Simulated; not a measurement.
**Optical response of a layer of ZnBr2 (model structure)**

A sheet has no bulk dielectric constant, so the results for ZnBr2 (model structure) are given per area. The cell was made here by substitution or stacking, whether or not such a phase is known.

Method: DFT, PBE, plane-wave PAW, default files, scalar-relativistic, independent-particle optical response without local fields.

This is a report of a sequence of runs, with most program output left out.

**1. The structure**

The cell holds 3 atoms: 2 Br and 1 Zn. Its edges and angles: a = 4.068 Å, b = 4.068 Å, c = 29.665 Å, α = 90.0°, β = 90.0°, γ = 90.0°. All Cl replaced by Br in a single layer of ZnCl2. Vacuum lies along c. The height across the vacuum is the one that the program set for its solve, not the one typed.

**2. Relaxation**

The structure was built or cut out here, so it is relaxed before any spectrum is computed.

This step: DFT, PBE, plane-wave PAW, default files, scalar-relativistic, relaxation.

input.yaml reads:

```yaml
crystal:
  lattice:
    - [4.06773006, 0.0, 0.0]
    - [0.0, 4.06773006, 0.0]
    - [0.0, 0.0, 18.6675]
  atoms:
    - { symbol: Br, position: [0.5, 0.0, 0.57854864] }
    - { symbol: Br, position: [0.0, 0.5, 0.42145136] }
    - { symbol: Zn, position: [0.0, 0.0, 0.5] }
  periodic: [true, true, false]
kpoints:
  mp_grid: { grid: [7, 7, 1] }
scf:
  occupations: { method: fermi_dirac, width: 0.05 }
hamiltonian:
  xc: pbe
  pseudopotentials: { kind: paw }
output:
  forces: true
  stress: true
relax:
  f_tol: 0.02
  max_steps: 50
  cell: {}
```

Command:

```sh
$ dft run input.yaml --threads 4 --pin off --max-ram 8192MiB --backend cpu --events-out ev --progress --plain --runs-dir out
```

Wall time 8.7 s (4 threads of Intel Xeon 6975P-C (Granite Rapids), shared host); peak memory 0.71 GiB.

With the open boundary the program solves in a cell lengthened to 29.7 Å along the normal; volumes below are of that cell.

The steps of the relaxation:

```csv
step,energy less that of the first step (eV),largest force component (eV/Å),volume (Å³)
1,0.0000,0.2797,490.85
2,-0.0312,0.0126,480.80
3,-0.0441,0.0812,467.99
4,-0.0511,0.0275,453.55
5,-0.0512,0.0003,453.91
6*,-0.0497,0.0003,453.91
```

Relaxation steps marked * repeat the geometry before them on a plane-wave basis chosen anew for their cell, so energy and pressure can jump there.

Forces are held to the 8 operations that the run works with; a distortion that breaks them can't arise in this run.

```csv
cell as run,before,after,change
a (Å),4.068,3.912,-3.8 %
b (Å),4.068,3.912,-3.8 %
```

The atoms that moved most (Å, along periodic axes as changes of fractional coordinates times the final cell, across vacuum about the mean position):

```csv
atom,dx,dy,dz,length
Br1,0.000,0.000,0.015,0.015
Br2,0.000,0.000,-0.015,0.015
```

Final coordinates:

```xyz
3
Lattice="3.9116 0.0000 0.0000 0.0000 3.9116 0.0000 0.0000 0.0000 29.6652" Properties=species:S:1:pos:R:3
Br    1.9558    0.0000   10.8154
Br    0.0000    1.9558    7.8521
Zn    0.0000    0.0000    9.3338
```

The relaxation ends with a largest force component of 2.9e-4 eV/Å.

**3. Ground state and bands**

The self-consistent density comes first; it also tells whether there is a gap, which decides the occupations and the need for a Drude term.

This step: DFT, PBE, plane-wave PAW, default files, scalar-relativistic, ground state.

The cell differs from the one that the last finished run ended in (c 29.665 → 17.960 Å).

input.yaml reads:

```yaml
crystal:
  lattice:
    - [3.9116482286, 0.0, 0.0]
    - [0.0, 3.9116482286, 0.0]
    - [0.0, 0.0, 17.96]
  atoms:
    - { symbol: Br, position: [0.5, 0.0, 0.5824948286] }
    - { symbol: Br, position: [0.0, 0.5, 0.4175051714] }
    - { symbol: Zn, position: [0.0, 0.0, 0.5] }
kpoints:
  mp_grid: { grid: [7, 7, 1] }
  band_path:
    path: [[0.5, 0.5, 0.0], [0.0, 0.0, 0.0], [0.0, 0.5, 0.0], [0.5, 0.5, 0.0]]
    npoints: 20
scf:
  occupations: { method: fermi_dirac, width: 0.05 }
  n_extra_bands: 7
hamiltonian:
  xc: pbe
  pseudopotentials: { kind: paw }
output:
  forces: true
  stress: true
  populations: true
  write_bands: true
  write_density: true
  write_potential: true
  elf: true
  volumetric_format: npy
```

It took 2.8 s on 4 threads; peak memory 0.61 GiB; 10 s of CPU time.

This step gave:

| Item | Value |
| --- | --- |
| free energy | -8888.0947 eV |
| Fermi energy | -2.331 eV |
| gap by band count | 3.387 eV |
| electrons | 26 |
| symmetry operations | 8 |
| gap on the k-mesh | 3.387 eV |
| gap on the path | 3.386 eV |
| least direct gap on the path | 3.436 eV |

There is a gap, 3.39 eV on the path, so no carriers' term is needed.

The electronic bands at the labelled points (eV, zero at the Fermi level; v1 is the highest filled band, c1 the lowest empty one):

```csv
point,v4,v3,v2,v1,c1,c2,c3,c4
M,-3.22,-3.22,-3.22,-2.78,3.27,4.24,4.24,6.88
halfway,-3.49,-2.82,-2.52,-2.21,3.27,4.97,5.20,5.84
Γ,-2.97,-2.46,-1.80,-1.80,1.64,3.38,4.87,4.95
halfway,-2.79,-2.69,-2.31,-1.77,2.31,4.64,5.06,5.45
X,-2.89,-2.62,-2.60,-1.75,2.41,5.28,5.83,6.58
halfway,-3.71,-2.96,-2.74,-2.38,3.27,4.84,5.01,6.50
M,-3.22,-3.22,-3.22,-2.78,3.27,4.24,4.24,6.88
```

ELF in the ca plane at fractional y = 0.000, with atoms of Br and Zn within 0.2 Å of it. It is the smooth field of the valence electrons, not physical close to the nuclei.

Values, 5 rows by 16 columns, each cell a mean:
```
0.00 0.00 0.00 0.00 0.00 0.00 0.05 0.12 0.13 0.36 0.16 0.01 0.00 0.00 0.00 0.00
0.00 0.00 0.00 0.00 0.00 0.00 0.02 0.11 0.55 0.68 0.65 0.11 0.00 0.00 0.00 0.00
0.00 0.00 0.00 0.00 0.00 0.00 0.00 0.08 0.66 0.22 0.77 0.16 0.00 0.00 0.00 0.00
0.00 0.00 0.00 0.00 0.00 0.00 0.02 0.12 0.44 0.76 0.56 0.08 0.00 0.00 0.00 0.00
0.00 0.00 0.00 0.00 0.00 0.00 0.05 0.10 0.08 0.21 0.07 0.00 0.00 0.00 0.00 0.00
```
Atoms in or near the plane, at fractional coordinates: Br at (0.58, 0.50), Zn at (0.50, 0.00).

Valence density in the ca plane at fractional y = 0.000, with atoms of Br and Zn within 0.2 Å of it. It is the smooth field of the valence electrons, not physical close to the nuclei.

Ten steps, logarithmic in the rise over the least value, from '0' (0 e/Å³) to '9' (29 e/Å³), each cell a mean:
```
00000000000000000001278410000000000000000000
00000000000000000000123211100000000000000000
00000000000000000000001223221000000000000000
00000000000000000000001232231000000000000000
00000000000000000000001231232000000000000000
00000000000000000000001233321000000000000000
00000000000000000000011122210000000000000000
00000000000000000000245311000000000000000000
00000000000000000001389510000000000000000000
```
Atoms in or near the plane, at fractional coordinates: Br at (0.58, 0.50), Zn at (0.50, 0.00).

**4. Spectrum**

The spectrum is a sum over vertical transitions between filled and empty bands at the fixed density, so many empty bands are needed.

This step: DFT, PBE, plane-wave PAW, default files, scalar-relativistic, independent-particle optical response without local fields.

input.yaml, the sections that differ from step 3:

```yaml
kpoints:
  mp_grid: { grid: [7, 7, 1] }
scf:
  occupations: { method: fixed }
output:
  optics:
    e_range: [0, 20]
    de: 0.05
    sigma: 0.05
    nscf_kmesh: { grid: [12, 12, 1] }
    bands: { spectra_wanted_up_to: 20 }
# crystal, hamiltonian: as in step 3
```

Run time: 20 s. Hardware: 4 threads; peak memory 1.3 GiB.

This step gave:

```
static polarisability along x                         : 1.404 Å
onset (0.5 % absorbance, or the direct gap if higher) : 3.436 eV
strongest absorbance peak                             : 9.565 eV
peak absorbance                                       : 20.65 %
least direct gap on the mesh                          : 3.436 eV
bands summed                                          : 89
spectra valid up to                                   : 27.10 eV
program's estimate of the k-sum error in Im epsilon   : 0.06 %
electrons in the f-sum                                : 16.67
```

The absorbance of the free sheet, E ∥ x or y has structure finer than the step of the table below, so its rows give means over 0.5 eV, whole bins alone (the curve runs from 0 to 20 eV). Peaks (eV: height): 5.10: 13.6, 6.50: 9.20, 7.05: 10.2, 7.45: 13.7, 7.80: 12.1, 8.45: 14.2, 9.55: 20.5.

The absorbance of the free sheet, E ∥ x or y by photon energy; means over each step:

photon energy (eV), absorbance of the free sheet, E ∥ x or y (%) and a bar:
```
      3.0        0.0 
      3.5        0.8 ##
      4.0        1.6 ###
      4.5        1.4 ###
      5.0        7.2 ##############
      5.5        5.4 ###########
      6.0        3.8 ########
      6.5        6.5 #############
      7.0        8.0 ################
      7.5       10.4 #####################
      8.0        8.3 #################
      8.5       11.6 #######################
      9.0        9.2 ##################
      9.5       15.1 ##############################
     10.0       12.1 ########################
     10.5        9.8 ###################
     11.0        6.3 ############
     11.5        5.9 ############
     12.0        7.7 ###############
     12.5        6.3 ############
     13.0        4.8 #########
     13.5        4.7 #########
     14.0        3.7 #######
     14.5        3.9 ########
     15.0        3.7 #######
     15.5        3.5 #######
     16.0        3.3 #######
     16.5        3.6 #######
     17.0        3.5 #######
     17.5        2.9 ######
     18.0        3.2 ######
     18.5        3.3 ######
     19.0        2.9 ######
     19.5        3.0 ######
```

The Im polarisability per area, E ∥ x or y has structure finer than the step of the table below, so its rows give means over 0.5 eV, whole bins alone (the curve runs from 0 to 20 eV). Peaks (eV: height): 5.10: 4.89, 6.50: 2.46, 7.05: 2.54, 7.45: 3.36, 7.80: 2.77, 8.45: 3.09, 9.55: 4.31.

The Im polarisability per area, E ∥ x or y by photon energy; means over each step:

photon energy (eV), Im polarisability per area, E ∥ x or y (Å) and a bar:
```
      3.0       0.00 
      3.5       0.37 ####
      4.0       0.62 ######
      4.5       0.48 #####
      5.0       2.48 #########################
      5.5       1.65 ################
      6.0       1.05 ##########
      6.5       1.69 #################
      7.0       1.95 ###################
      7.5       2.46 #########################
      8.0       1.81 ##################
      8.5       2.45 ########################
      9.0       1.79 ##################
      9.5       3.00 ##############################
     10.0       2.18 ######################
     10.5       1.64 ################
     11.0       0.96 ##########
     11.5       0.86 #########
     12.0       1.10 ###########
     12.5       0.85 #########
     13.0       0.61 ######
     13.5       0.58 ######
     14.0       0.43 ####
     14.5       0.44 ####
     15.0       0.41 ####
     15.5       0.37 ####
     16.0       0.34 ###
     16.5       0.36 ####
     17.0       0.33 ###
     17.5       0.27 ###
     18.0       0.29 ###
     18.5       0.29 ###
     19.0       0.25 ##
     19.5       0.25 ##
```

The Re polarisability per area, E ∥ x or y by photon energy:

```csv
photon energy (eV),"Re polarisability per area, E ∥ x or y (Å)"
0.0,1.40
0.5,1.41
1.0,1.44
1.5,1.48
2.0,1.55
2.5,1.66
3.0,1.85
3.5,2.32
4.0,2.07
4.5,2.37
5.0,4.68
5.5,0.677
6.0,1.25
6.5,1.33
7.0,1.86
7.5,0.317
8.0,0.394
8.5,0.355
9.0,0.746
9.5,1.17
10.0,-1.01
10.5,-1.36
11.0,-1.02
11.5,-0.546
12.0,-0.711
12.5,-1.02
13.0,-0.686
13.5,-0.787
14.0,-0.613
14.5,-0.489
15.0,-0.547
15.5,-0.441
16.0,-0.497
16.5,-0.331
17.0,-0.520
17.5,-0.377
18.0,-0.369
18.5,-0.458
19.0,-0.308
19.5,-0.339
20.0,-0.347
```

**5. Static response with local fields**

A static field by perturbation theory: the induced potential is included, and the Born charges come with it.

This step: DFT, PBE, plane-wave PAW, default files, scalar-relativistic, static field response by perturbation theory with local fields.

input.yaml, the sections that differ from step 4:

```yaml
crystal:
  lattice:
    - [3.9116482286, 0.0, 0.0]
    - [0.0, 3.9116482286, 0.0]
    - [0.0, 0.0, 17.96]
  atoms:
    - { symbol: Br, position: [0.5, 0.0, 0.5824948286] }
    - { symbol: Br, position: [0.0, 0.5, 0.4175051714] }
    - { symbol: Zn, position: [0.0, 0.0, 0.5] }
  periodic: [true, true, false]
dielectric: {}
# kpoints, scf, hamiltonian: as in step 4
# output: removed
```

It took 29 s on 4 threads; peak memory 1.5 GiB.

Numbers from this step:

| Property | Result |
| --- | --- |
| static polarisability along x | 1.239 Å |

Polarisability per area with local fields (Å):

```
1.24 0.00 0.00
0.00 1.24 0.00
0.00 0.00 0.34
```

Diagonal elements. Born, by row:

```csv
atom,Z*xx (e),Z*yy (e),Z*zz (e)
Br1,-1.77,-0.487,-0.221
Br2,-0.487,-1.77,-0.221
Zn3,2.257,2.257,0.443
```

The principal values of the polarisability per area with local fields are 0.34, 1.24 and 1.24 Å.

**6. Results**

- gap on the path: 3.39 eV
- least direct gap on the path: 3.44 eV
- static polarisability along x: 1.40 Å
- onset (0.5 % absorbance, or the direct gap if higher): 3.44 eV
- strongest absorbance peak: 9.56 eV
- peak absorbance: 20.7 %
- static polarisability along x (static response with local fields): 1.24 Å

At this level (PBE, independent particles) the ZnBr2 sheet has a static in-plane polarisability of 1.40 Å (1.24 Å with local fields) and absorbs 0.0 % of green light at normal incidence. The gap is indirect (3.39 eV), so absorption without phonons can begin only at the direct gap of 3.44 eV. In the base run the highest peak of the absorbance is 20.7 % of normally incident light, at 9.56 eV (E ∥ x, up to 20 eV). With local fields and the functional's kernel the static response is 1.24 against 1.40 for independent particles (-12 %). In the base spectrum excitons and phonon-assisted transitions are missing, and so are local fields; PBE gaps are as a rule too small, which pulls the onset down and the polarisability up. In the base run ε includes the program's bounded estimate of what the bands above those summed add. In the base run the cell is 18.0 Å high, and the in-plane polarisability is (ε − 1) times that height over 4π; a run in another cell uses its own height.

[Logs are printed without paths, hosts, clocks, repeated set-up lines and the standing remarks that a program may print on its own settings, such as how far it seeks lower states.]

[Hosts, paths, dates, database ids (printed as entryN), source tags and the programs' standing remarks are cut or masked in the printed files.]
